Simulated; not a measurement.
# AlN (F-43m): stress along the axis against strain, fitted and tested on a withheld row

System: AlN (F-43m), 1 N and 1 Al in the cell. From the study “AlN (F-43m) under uniaxial strain along [110]”.

Method: DFT PBE, scalar-relativistic, plane waves, PAW; PAW set soft_1. Settings shared by all rows: cutoff 420 eV. Only the zone centre was solved, so an instability at another wavevector cannot show here.

Stress is positive in compression; energies are extrapolated to zero smearing, and E0 is that at rest; the edges not held and the atoms are relaxed in each cell.

Computed values, one withheld:

```
strain (%)  stress along the axis (GPa)
        -4                        13.96
        -3                        10.16
        -2                         6.57
        -1                         3.19
         0                         0.00
         1                        -3.00
         2                            ?
         3                        -8.45
         4                       -10.92
```

Choose a law, fit it, and give the withheld stress along the axis (strain = 2 %).

**Law.** Hooke's law makes the stress proportional to the strain at first, and higher-order elasticity bends the line, so a cubic is fitted; stress is positive in compression. In symbols, σ = c0 + c1 x + c2 x² + c3 x³, x in %, with stress along the axis in GPa.

**Fit.** Least squares on 8 rows gives c0 = -4.3419e-4, c1 = -3.0915, c2 = 0.095022 and c3 = -0.0011503.

```
strain (%)  computed      fit  computed − fit
        -4     13.96   13.960           0.000
        -3     10.16   10.160           0.000
        -2      6.57    6.572          -0.002
        -1      3.19    3.187           0.003
         0      0.00    0.000           0.000
         1     -3.00   -2.998          -0.002
         3     -8.45   -8.451           0.001
         4    -10.92  -10.920           0.000
```

The slope at zero strain gives a Young’s modulus of −100 c1 = 309 GPa along [110].

**Prediction.** At strain = 2 % the law predicts -5.813 GPa. The computed value is -5.81 GPa, within one unit of its last digit of the prediction. The row lies between fitted rows, so this is an interpolation. The miss is of the size of the rounding of the printed values.

Wall times in the study that this comes from, which may hold more runs than are used here (PBE, AlN, 2 atoms, cutoff 420 eV), all on 4 threads of Arm Neoverse V2, shared host:

| run | k-mesh | runs | wall time |
| --- | --- | --- | --- |
| cell relaxation | 10×10×10 | 1 | 2.1 s |
| cell relaxation | 12×12×12 | 9 | 0.98 to 10 s each |
| DFPT phonons | 12×12×12 | 9 | 4.7 to 6.9 s each |

[Logs are printed without paths, hosts, clocks, repeated set-up lines and the standing remarks that a program may print on its own settings, such as how far it seeks lower states.]

[Hosts, paths, dates, database ids (printed as entryN), source tags and the programs' standing remarks are cut or masked in the printed files.]
